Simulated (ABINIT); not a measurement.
PbI2 (P-3m1): least direct gap against volume

The cell of PbI2 (P-3m1) is scaled evenly and the response computed anew at each volume, on one mesh. The atoms keep their fractional positions.

Cell: a, b, c = 4.555, 4.555, 6.977 Å (primitive vectors), 3 atoms.

Method: ABINIT 10.8.3, PBE, independent particles, k-mesh 9×9×5, Lorentzian half width 0.04 eV.

Launch of the response step: `optic optic.abi`. The series took 28.4 min in all, its band step included, on 4 threads of Intel(R) Xeon(R) Processor @ 2.70GHz, with other jobs on the host.

| V/V₀ | V (Å³, primitive cell) | least direct gap (eV) |
| --- | --- | --- |
| 0.94 | 117.84 | ? |
| 0.97 | 121.60 | 2.2629 |
| 1.00 | 125.36 | 2.2906 |
| 1.03 | 129.13 | 2.3119 |
| 1.06 | 132.89 | 2.3276 |

For small changes the quantity should be close to linear in ln V.

Working, on the rows shown:

| x = ln(V/V₀) | y = least direct gap |
| --- | --- |
| -0.0304592 | 2.2629 |
| 0 | 2.2906 |
| 0.0295588 | 2.3119 |
| 0.0582689 | 2.3276 |

Means: x̄ = 0.014342, ȳ = 2.2982. Σ(x − x̄)(y − ȳ) = 0.00319, Σ(x − x̄)² = 0.004374. Slope = 0.00319 / 0.004374 = 0.7294; intercept = ȳ − slope · x̄ = 2.2878. The line misses the rows shown by at most 0.0028 eV.

Task: Fill in the last column of the withheld row.

Result: At x = -0.061875 the line gives y = 2.2427 eV. The run gave 2.2281 eV, so the extrapolation is off by 0.015 eV, 15 % of the range in the table. Beyond its data the fit drifts from the curve.

Between the rows on either side of x = 0 the slope is (2.3119 − 2.2629) / (0.029559 − (-0.030459)) = 0.8164. That is a volume deformation potential of 0.8 eV: the least direct gap on this mesh narrows by 8 meV for each per cent of compression. Spin-orbit coupling is left out.
